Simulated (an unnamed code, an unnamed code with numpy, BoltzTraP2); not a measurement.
# Strain and the band edges of Ca2Sn

What does a small strain do to the gap and valleys of Ca2Sn? The cell was relaxed beforehand at this level; its volume lies 3.6 % under that of the starting entry.

Main program and level: unnamed code; DFT PBEsol, scalar-relativistic, plane waves, PAW.

Report form: the programs' logs are mostly left out.

**1. Set-up**

It takes space group Fm-3m (No. 225, cubic). Conventional cell: a = 7.470 Å, b = 7.470 Å, c = 7.470 Å, α = 90.00°, β = 90.00°, γ = 90.00°. Nearest to Ca lie 4 Sn at 3.23 Å. Nearest to Sn lie 8 Ca at 3.23 Å. Farther neighbours are not listed.

**2. Tighter thresholds**

The runs that follow take small differences, which need a base closer to rest than an ordinary relaxation gives.

The input, input.yaml:

```yaml
crystal:
  lattice:
    - [0.0, 3.735070242, 3.735070242]
    - [3.735070242, 0.0, 3.735070242]
    - [3.735070242, 3.735070242, 0.0]
  atoms:
    - { symbol: Ca, position: [0.75, 0.75, 0.75] }
    - { symbol: Ca, position: [0.25, 0.25, 0.25] }
    - { symbol: Sn, position: [0.0, 0.0, 0.0] }
kpoints:
  mp_grid: { grid: [6, 6, 6] }
hamiltonian:
  xc: pbesol
scf:
  occupations: { method: fixed }
output:
  forces: true
  stress: true
  eigenvalues: true
relax:
  adjacent_minimum: "off"
  f_tol: 0.001
  max_steps: 60
  cell: { stress_tol: 0.01 }
```

Started as:

```console
$ dft run input.yaml --threads 2 --pin off --max-ram 5120MiB --backend cpu --events-out ev --progress --plain --runs-dir out
```

It took 2.2 s on 2 threads of Arm Neoverse V2, shared host; peak memory 0.35 GiB; 4.2 s of CPU time.

Little changed from the start: no atom moved by 0.005 Å and no cell edge by 0.1 %.

This step gave:

```yaml
free_energy: -9539.1537 eV
pressure: 0.005492 GPa
energy_per_atom: -3179.7179 eV
volume_per_atom: 34.74 Å³
vbm_k: 0, 0, -0.5
cbm_k: 0, -0.5, -0.5
gap_on_the_ground_state_mesh: 0.6134 eV
direct_gap_on_the_ground_state_mesh: 0.6549 eV
```

**3. Curvature at the band edges**

The curvature is taken from levels at small steps around each extremum, in 13 directions and at two step lengths.

input.yaml, the sections that differ from step 2:

```yaml
scf:
  occupations: { method: gaussian, width: 0.01 }
  n_extra_bands: 9
output:
  eigenvalues: true
  eigenstates:
    kpoints:
      - [0.0, -0.5, -0.5]
      - [0.0, -0.495244361, -0.495244361]
      - [0.004755639, -0.5, -0.495244361]
      - [0.004755639, -0.495244361, -0.5]
      - [0.003362745, -0.496637255, -0.493274511]
      - [-0.003362745, -0.496637255, -0.5]
      - [0.003362745, -0.493274511, -0.496637255]
      - [-0.003362745, -0.5, -0.496637255]
      [... 151 more points cut here ...]
checkpoint:
  read: start.run
  write: ck
  compress: false
  write_wavefunctions: false
  write_every: 100000
# crystal, kpoints, hamiltonian: as in step 2
# relax: removed
```

It took 7 s on 2 threads; peak memory 0.44 GiB.

Numbers from this step:

| Quantity | Value |
| --- | --- |
| gap | 0.612 eV |
| least direct gap at the extrema | 0.6549 eV |

Principal masses from central differences at 0.008 and 0.03 1/Å; none where several bands meet, where no mass tensor could be fitted or where the gap at the point is too small for a parabola. Band extrema:

```csv
band,point,k1,k2,k3,valleys in the zone,degeneracy,E - E_VBM (eV),direct gap there (eV),m1 (m_e),m2 (m_e),m3 (m_e),DOS mass of one valley (m_e),conductivity mass (m_e),non-parabolicity (1/eV)
conduction,X,0,-0.5,-0.5,3,1,0.612,0.6549,0.319,0.319,0.533,0.379,0.368,-
valence,"(0,0.23,-0.36)",0,0.2253,-0.3622,24,1,0,1.559,-,-,-,-,-,-
valence,L,0,0,-0.5,4,2,-0.0014,2.344,-,-,-,-,-,-
```

The refined gap is 0.612 eV, within a few meV of the value on the ground-state mesh.

**4. Strained cell: uniform, +0.5 %**

Uniform scaling of the cell gives the volume potentials and the stiffness against it.

The cell differs from the one that the last finished run ended in (a 5.282 → 5.309 Å, b 5.282 → 5.309 Å, c 5.282 → 5.309 Å).

The input, input.yaml:

```yaml
crystal:
  lattice:
    - [0.0, 3.7537455932, 3.7537455932]
    - [3.7537455932, 0.0, 3.7537455932]
    - [3.7537455932, 3.7537455932, 0.0]
  atoms:
    - { symbol: Ca, position: [0.75, 0.75, 0.75] }
    - { symbol: Ca, position: [0.25, 0.25, 0.25] }
    - { symbol: Sn, position: [0.0, 0.0, 0.0] }
kpoints:
  mp_grid: { grid: [6, 6, 6] }
hamiltonian:
  xc: pbesol
scf:
  occupations: { method: gaussian, width: 0.01 }
  n_extra_bands: 6
output:
  forces: true
  stress: true
  eigenvalues: true
  eigenstates:
    kpoints:
      - [0.0, 0.5, 0.5]
      - [0.5, 0.0, 0.5]
      - [0.5, 0.5, 0.0]
      - [0.0, -0.362234785, 0.225298937]
      - [-0.362234785, 0.0, 0.225298937]
      - [0.0, 0.225298937, -0.362234785]
      - [-0.362234785, 0.225298937, 0.0]
      - [0.225298937, 0.0, -0.362234785]
      - [0.225298937, -0.362234785, 0.0]
  write_potential: true
  volumetric_format: npy
```

The job ended after 1.7 s (2 threads; peak memory 0.35 GiB).

From the run's Fermi level; bands 1 to 17 are filled. Levels at the listed points:

```csv
k1,k2,k3,band 15 (eV),band 16 (eV),band 17 (eV),band 18 (eV),band 19 (eV),band 20 (eV)
0,0.5,0.5,-2.283,-0.3618,-0.3618,0.3107,1.237,2.122
0.5,0,0.5,-2.283,-0.3618,-0.3618,0.3107,1.237,2.122
0.5,0.5,0,-2.283,-0.3618,-0.3618,0.3107,1.237,2.122
0,-0.3622,0.2253,-1.932,-1.158,-0.312,1.246,2.234,2.438
-0.3622,0,0.2253,-1.932,-1.158,-0.312,1.246,2.234,2.438
0,0.2253,-0.3622,-1.932,-1.158,-0.312,1.246,2.234,2.438
-0.3622,0.2253,0,-1.932,-1.158,-0.312,1.246,2.234,2.438
0.2253,0,-0.3622,-1.932,-1.158,-0.312,1.246,2.234,2.438
0.2253,-0.3622,0,-1.932,-1.158,-0.312,1.246,2.234,2.438
```

The pressure is -0.47 GPa.

The run ends at a pressure of -0.47 GPa.

**5. Strained cell: uniform, -0.5 %**

The same strain reversed: the difference of the two runs gives the linear term.

The cell differs from the one that the last finished run ended in (a 5.309 → 5.256 Å, b 5.309 → 5.256 Å, c 5.309 → 5.256 Å).

input.yaml: that of step 4 with these lines changed.

```diff
@@ -2,5 +2,5 @@
   lattice:
-    - [0.0, 3.7537455932, 3.7537455932]
-    - [3.7537455932, 0.0, 3.7537455932]
-    - [3.7537455932, 3.7537455932, 0.0]
+    - [0.0, 3.7163948908, 3.7163948908]
+    - [3.7163948908, 0.0, 3.7163948908]
+    - [3.7163948908, 3.7163948908, 0.0]
   atoms:
```

The job ended after 1.6 s (2 threads; peak memory 0.35 GiB).

From the run's Fermi level; bands 1 to 17 are filled. Levels at the listed points:

```csv
k1,k2,k3,band 15 (eV),band 16 (eV),band 17 (eV),band 18 (eV),band 19 (eV),band 20 (eV)
0,0.5,0.5,-2.303,-0.3358,-0.3358,0.3006,1.288,2.152
0.5,0,0.5,-2.303,-0.3358,-0.3358,0.3006,1.288,2.152
0.5,0.5,0,-2.303,-0.3358,-0.3358,0.3006,1.288,2.152
0,-0.3622,0.2253,-1.942,-1.154,-0.3003,1.259,2.276,2.494
-0.3622,0,0.2253,-1.942,-1.154,-0.3003,1.259,2.276,2.494
0,0.2253,-0.3622,-1.942,-1.154,-0.3003,1.259,2.276,2.494
-0.3622,0.2253,0,-1.942,-1.154,-0.3003,1.259,2.276,2.494
0.2253,0,-0.3622,-1.942,-1.154,-0.3003,1.259,2.276,2.494
0.2253,-0.3622,0,-1.942,-1.154,-0.3003,1.259,2.276,2.494
```

The pressure is 0.52 GPa.

The run ends at a pressure of 0.52 GPa.

**6. Strained cell: along z, +0.5 %**

A stretch along z lowers the symmetry: it can split degenerate edges and shift valleys on the z axis against those on x and y.

The cell differs from the one that the last finished run ended in (a 5.256 → 5.295 Å, b 5.256 → 5.295 Å, c 5.256 → 5.282 Å).

input.yaml: that of step 5 with these lines changed.

```diff
@@ -2,5 +2,5 @@
   lattice:
-    - [0.0, 3.7163948908, 3.7163948908]
-    - [3.7163948908, 0.0, 3.7163948908]
-    - [3.7163948908, 3.7163948908, 0.0]
+    - [0.0, 3.735070242, 3.7537455932]
+    - [3.735070242, 0.0, 3.7537455932]
+    - [3.735070242, 3.735070242, 0.0]
   atoms:
```

It took 2.5 s on 2 threads; peak memory 0.37 GiB; 4.8 s of CPU time.

From the run's Fermi level; bands 1 to 17 are filled. Levels at the listed points:

```csv
k1,k2,k3,band 15 (eV),band 16 (eV),band 17 (eV),band 18 (eV),band 19 (eV),band 20 (eV)
0,0.5,0.5,-2.284,-0.3662,-0.3587,0.3075,1.242,2.135
0.5,0,0.5,-2.284,-0.3662,-0.3587,0.3075,1.242,2.135
0.5,0.5,0,-2.307,-0.3421,-0.3421,0.3003,1.272,2.119
0,-0.3622,0.2253,-1.937,-1.154,-0.3163,1.246,2.241,2.446
-0.3622,0,0.2253,-1.937,-1.154,-0.3163,1.246,2.241,2.446
0,0.2253,-0.3622,-1.937,-1.154,-0.3163,1.246,2.241,2.446
-0.3622,0.2253,0,-1.939,-1.169,-0.2987,1.253,2.253,2.471
0.2253,0,-0.3622,-1.937,-1.154,-0.3163,1.246,2.241,2.446
0.2253,-0.3622,0,-1.939,-1.169,-0.2987,1.253,2.253,2.471
```

At this level the gap is 0.60 eV on the k-mesh of the self-consistent run, which can miss the band edges.

**7. Strained cell: along z, -0.5 %**

The cell differs from the one that the last finished run ended in (a 5.295 → 5.269 Å, b 5.295 → 5.269 Å, γ 59.8 → 60.2°).

input.yaml: that of step 6 with these lines changed.

```diff
@@ -2,4 +2,4 @@
   lattice:
-    - [0.0, 3.735070242, 3.7537455932]
-    - [3.735070242, 0.0, 3.7537455932]
+    - [0.0, 3.735070242, 3.7163948908]
+    - [3.735070242, 0.0, 3.7163948908]
     - [3.735070242, 3.735070242, 0.0]
```

Wall time 2.5 s (2 threads); peak memory 0.38 GiB.

From the run's Fermi level; bands 1 to 17 are filled. Levels at the listed points:

```csv
k1,k2,k3,band 15 (eV),band 16 (eV),band 17 (eV),band 18 (eV),band 19 (eV),band 20 (eV)
0,0.5,0.5,-2.307,-0.3444,-0.337,0.2987,1.278,2.134
0.5,0,0.5,-2.307,-0.3444,-0.337,0.2987,1.278,2.134
0.5,0.5,0,-2.284,-0.3613,-0.3613,0.3062,1.248,2.149
0,-0.3622,0.2253,-1.942,-1.163,-0.3012,1.254,2.263,2.481
-0.3622,0,0.2253,-1.942,-1.163,-0.3012,1.254,2.263,2.481
0,0.2253,-0.3622,-1.942,-1.163,-0.3012,1.254,2.263,2.481
-0.3622,0.2253,0,-1.94,-1.148,-0.3189,1.247,2.251,2.455
0.2253,0,-0.3622,-1.942,-1.163,-0.3012,1.254,2.263,2.481
0.2253,-0.3622,0,-1.94,-1.148,-0.3189,1.247,2.251,2.455
```

The run ends at a pressure of 0.17 GPa.

**8. Strained cell: shear along [111], +0.5 %**

A shear along [111] gives the trigonal potential and C44. The ions follow it, since the sublattices can shift against each other.

The cell differs from the one that the last finished run ended in (a 5.269 → 5.309 Å, b 5.269 → 5.309 Å, c 5.282 → 5.309 Å, α 59.9 → 59.3°, β 59.9 → 59.3°, γ 60.2 → 59.3°).

input.yaml: that of step 7 with these lines changed.

```diff
@@ -2,5 +2,5 @@
   lattice:
-    - [0.0, 3.735070242, 3.7163948908]
-    - [3.735070242, 0.0, 3.7163948908]
-    - [3.735070242, 3.735070242, 0.0]
+    - [0.0373507024, 3.7537455932, 3.7537455932]
+    - [3.7537455932, 0.0373507024, 3.7537455932]
+    - [3.7537455932, 3.7537455932, 0.0373507024]
   atoms:
@@ -33 +33,5 @@
   volumetric_format: npy
+relax:
+  adjacent_minimum: "off"
+  f_tol: 0.002
+  max_steps: 30
```

The job ended after 5.6 s (2 threads; peak memory 0.39 GiB).

From the run's Fermi level; bands 1 to 17 are filled. Levels at the listed points:

```csv
k1,k2,k3,band 15 (eV),band 16 (eV),band 17 (eV),band 18 (eV),band 19 (eV),band 20 (eV)
0,0.5,0.5,-2.305,-0.3909,-0.3325,0.2925,1.25,2.124
0.5,0,0.5,-2.305,-0.3909,-0.3325,0.2925,1.25,2.124
0.5,0.5,0,-2.305,-0.3909,-0.3325,0.2925,1.25,2.124
0,-0.3622,0.2253,-1.942,-1.165,-0.3373,1.234,2.22,2.461
-0.3622,0,0.2253,-1.942,-1.165,-0.3373,1.234,2.22,2.461
0,0.2253,-0.3622,-1.942,-1.165,-0.3373,1.234,2.22,2.461
-0.3622,0.2253,0,-1.942,-1.165,-0.3373,1.234,2.22,2.461
0.2253,0,-0.3622,-1.942,-1.165,-0.3373,1.234,2.22,2.461
0.2253,-0.3622,0,-1.942,-1.165,-0.3373,1.234,2.22,2.461
```

**9. Strained cell: shear along [111], -0.5 %**

The opposite sign, so that central differences cancel the even orders.

The cell differs from the one that the last finished run ended in (a 5.309 → 5.256 Å, b 5.309 → 5.256 Å, c 5.309 → 5.256 Å, α 59.3 → 60.7°, β 59.3 → 60.7°, γ 59.3 → 60.7°).

input.yaml: that of step 8 with these lines changed.

```diff
@@ -2,5 +2,5 @@
   lattice:
-    - [0.0373507024, 3.7537455932, 3.7537455932]
-    - [3.7537455932, 0.0373507024, 3.7537455932]
-    - [3.7537455932, 3.7537455932, 0.0373507024]
+    - [-0.0373507024, 3.7163948908, 3.7163948908]
+    - [3.7163948908, -0.0373507024, 3.7163948908]
+    - [3.7163948908, 3.7163948908, -0.0373507024]
   atoms:
```

It took 6 s on 2 threads; peak memory 0.39 GiB.

From the run's Fermi level; bands 1 to 17 are filled. Levels at the listed points:

```csv
k1,k2,k3,band 15 (eV),band 16 (eV),band 17 (eV),band 18 (eV),band 19 (eV),band 20 (eV)
0,0.5,0.5,-2.304,-0.3899,-0.3297,0.2943,1.252,2.126
0.5,0,0.5,-2.304,-0.3899,-0.3297,0.2943,1.252,2.126
0.5,0.5,0,-2.304,-0.3899,-0.3297,0.2943,1.252,2.126
0,-0.3622,0.2253,-1.956,-1.17,-0.2976,1.246,2.265,2.445
-0.3622,0,0.2253,-1.956,-1.17,-0.2976,1.246,2.265,2.445
0,0.2253,-0.3622,-1.956,-1.17,-0.2976,1.246,2.265,2.445
-0.3622,0.2253,0,-1.956,-1.17,-0.2976,1.246,2.265,2.445
0.2253,0,-0.3622,-1.956,-1.17,-0.2976,1.246,2.265,2.445
0.2253,-0.3622,0,-1.956,-1.17,-0.2976,1.246,2.265,2.445
```

**10. Deformation potentials**

Levels of different cells share no zero. Differences between bands need none; single edges are taken against the potential at the nuclei and a deep semicore band.

This step: DFT PBEsol, scalar-relativistic, plane waves, PAW (unnamed code with numpy post-processing).

This step gave:

| Item | Value |
| --- | --- |
| bulk modulus | 33 GPa |
| conduction volume potential | 3.779 eV, from the deepest semicore band |
| valence volume potential | 3.054 eV, from the deepest semicore band |
| C11 | 66.8 GPa |
| C12 | 16 GPa |
| C44 | 19.2 GPa |
| Ξu of the X valleys | -1.47 eV, Herring-Vogt Xi_u of that conduction valley |
| effective acoustic potentials | 3.91 eV, electrons, as the scattering model takes them: the volume part, with a shear part where a uniaxial potential or b and d were obtained; below cubic symmetry the r.m.s. over the strain directions that were run, each counted once |
| volume deformation potential of the gap | 0.725 eV, dE_gap/dlnV |
| pressure coefficient of the gap | -22 meV/GPa |

Central differences at +-0.005; hydro per unit volume strain; trig: xy = yz = xz; mean over a degenerate set; potential at the nuclei: smooth potential under a Gaussian of 0.2 Å, mean over atoms; neither reference gives absolute potentials. Deformation, by row:

```csv
strain,band,point,kx (Å⁻¹),ky (Å⁻¹),kz (Å⁻¹),"dE/d(strain), from the electrostatic potential at the nuclei (eV)",the same from the deepest semicore band (eV),lowest branch less the mean (eV),highest branch less the mean (eV)
hydro,conduction,X,-0.841,0,0,3.287,3.779,-,-
hydro,valence,"(0,0.23,-0.36)",-0.115,0.494,-0.494,2.562,3.054,-,-
zz,conduction,X,-0.841,0,0,3.78,4.269,-,-
zz,conduction,X,0,0,-0.841,2.31,2.799,-,-
zz,valence,"(0,0.23,-0.36)",-0.115,0.494,-0.494,1.392,1.88,-,-
zz,valence,"(0,0.23,-0.36)",0.494,-0.494,-0.115,4.915,5.403,-,-
trig,conduction,X,-0.841,0,0,0.002,-0.003,-,-
trig,valence,"(0,0.23,-0.36)",-0.115,0.494,-0.494,-3.784,-3.789,-,-
```

One per cent more volume, by uniform scaling, moves the gap of 0.61 eV by +7 meV.

**11. What came out**

| Item | Value |
| --- | --- |
| bulk modulus | 33 GPa |
| conduction volume potential | 3.779 eV, from the deepest semicore band |
| valence volume potential | 3.054 eV, from the deepest semicore band |
| C11 | 66.8 GPa |
| C12 | 16 GPa |
| C44 | 19.2 GPa |
| Ξu of the X valleys | -1.47 eV, Herring-Vogt Xi_u of that conduction valley |
| effective acoustic potentials | 3.91 eV, electrons, as the scattering model takes them: the volume part, with a shear part where a uniaxial potential or b and d were obtained; below cubic symmetry the r.m.s. over the strain directions that were run, each counted once |
| volume deformation potential of the gap | 0.725 eV, dE_gap/dlnV |
| pressure coefficient of the gap | -22 meV/GPa |

The gap changes by 0.72 eV per unit of uniform volume strain, and by -22 meV per GPa of hydrostatic pressure. Uniform shrinking of the cell narrows the gap. A stretch along a cube axis splits the equivalent conduction valleys, which repopulates them and changes the conductivity mass. Differences between bands need no reference. Shifts of a single edge depend on the reference, and neither one used here is absolute. Spin–orbit coupling is left out, which can shift and split bands of the heavier elements.

[Launcher and loader lines and one remark on files are left out of these logs.]

[Logs are printed without paths, hosts, clocks, repeated set-up lines and the standing remarks that a program may print on its own settings, such as how far it seeks lower states.]

[Hosts, paths, dates, database ids (printed as entryN), source tags and the programs' standing remarks are cut or masked in the printed files.]
